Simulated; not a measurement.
Related calculations, starting from InF3 (R-3c).

```xyz
8
Lattice="2.7052 1.5618 4.7925 -2.7052 1.5618 4.7925 0.0000 -3.1236 4.7925" Properties=species:S:1:pos:R:3 pbc="T T T"
In    0.0000    0.0000    0.0000
In    0.0000    0.0000    7.1888
F     0.5865    1.5618    8.3869
F    -1.6458   -0.2730    8.3869
F     1.0593   -1.2888    8.3869
F    -0.5865   -1.5618    5.9906
F     1.6458    0.2730    5.9906
F    -1.0593    1.2888    5.9906
```

The cell and positions come from the Crystallography Open Database and are kept as given unless a step says otherwise.

G0W0 on LDA, 4×4×4 mesh, hard PAW files, bands and screening cutoff raised together. Program: an electronic-structure code.

```
               run  1000 / bands  G0W0 gap (eV)
2085 bands, 380 eV        0.4796          7.874
 764 bands, 190 eV         1.309          7.651
 360 bands, 110 eV         2.778          7.490
```

Fit the values against 1000 / bands by a straight line and predict the withheld run, 1265 bands, 270 eV (1000 / bands = 0.7905). How good is the prediction?

Least squares: the means are x = 1.522 and y = 7.672 eV; Σ(x − x̄)(y − ȳ) = -0.4341 and Σ(x − x̄)² = 2.709, so the slope is -0.1603.

G0W0: 7.916 −0.1603 x eV, with an r.m.s. residual of 0.039 eV. It predicts 7.789 eV; the run gave 7.768 eV, a miss of −0.021 eV, 5 % of the range of the series. The prediction is good.

With all rows in place the slope between neighbours lies between -0.3391 and -0.1094, so the series is no line and its intercept is not to be trusted; the two rows nearest to it give 8.036 eV.

Limits: not at the basis limit; no spin-orbit coupling.

Measured cost of this study's runs, whether or not they are used above (G0W0, LDA, InF3, 8 atoms, k-mesh 4×4×4, cutoff 1050 eV, contour deformation), all on 1 × NVIDIA H100 80GB HBM3 (shared by up to 3 runs) with 4 threads of AMD EPYC 7R13 (Zen 3), shared host:

| empty bands | screening cutoff | wall time |
| --- | --- | --- |
| 318 | 110 eV | 52 s |
| 722 | 190 eV | 2.1 min |
| 1223 | 270 eV | 3.3 min |
| 2043 | 380 eV | 4.7 min |

[Paths, hosts, dates, memory and timing lines, banners, echoed tables and standing remarks are left out of the program output.]

[Logs are printed without paths, hosts, clocks, repeated set-up lines and the standing remarks that a program may print on its own settings, such as how far it seeks lower states.]

[Runs of the session that timed out or met a known fault of the program may be left out.]

[Cells called generated may have been cut or substituted from an entry of the Crystallography Open Database or the Materials Project.]

[Hosts, paths, dates, database ids (printed as entryN), source tags and the programs' standing remarks are cut or masked in the printed files.]
